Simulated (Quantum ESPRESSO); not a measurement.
```
Fixed-spin-moment curve of MnBr2
1.0
     1.93725    1.11847    6.60320
    -1.93725    1.11847    6.60320
     0.00000   -2.23694    6.60320
Mn Br
1 2
Direct
  0.00000 0.00000 0.00000
  0.74261 0.74261 0.74261
  0.25739 0.25739 0.25739
# method: PBE with U = 5 eV on Mn d (ortho-atomic projectors); plane waves with GBRV 1.5 PBE potentials, no spin-orbit coupling (and 1 further level or step)
# program: Quantum ESPRESSO 7.5
# settings of one run: GBRV 1.5 PBE, potential files Br: br_pbe_v1.4.uspp.F.UPF, Mn: mn_pbe_v1.5.uspp.F.UPF, cutoff 544.23 eV, 6×6×6 k-mesh, 24 bands, fermi-dirac occupations, smearing width 0.05 eV, collinear spin, SCF threshold 6.00e-9, Hubbard form dudarev, Hubbard projectors ortho-atomic, starting moments 4.5 0 0 μB
# cost: 10 runs, 14 min in all on 2 MPI ranks of Intel Xeon 6975P-C (Granite Rapids), shared host (the runs of this entry)
# notes: The run is spin-polarised, with a total moment of 5.00 μB a cell (absolute 5.00). The cell holds one seeded atom, so opposed orders, which may lie lower, cannot form in it.
# moment of the free run: 5.00 μB a cell
# energy at zero total moment, compensated: 5034 meV a cell over the lowest
```

[Logs and program files are shortened in this print: banners, set-up blocks, solver, clock and traceback lines can be left out without a mark of their own.]

[Logs are printed without paths, hosts, clocks, repeated set-up lines and the standing remarks that a program may print on its own settings, such as how far it seeks lower states.]

[Hosts, paths, dates, database ids (printed as entryN), source tags and the programs' standing remarks are cut or masked in the printed files.]

[Where a cell is said to come from a database of computed structures, the database is the Materials Project.]
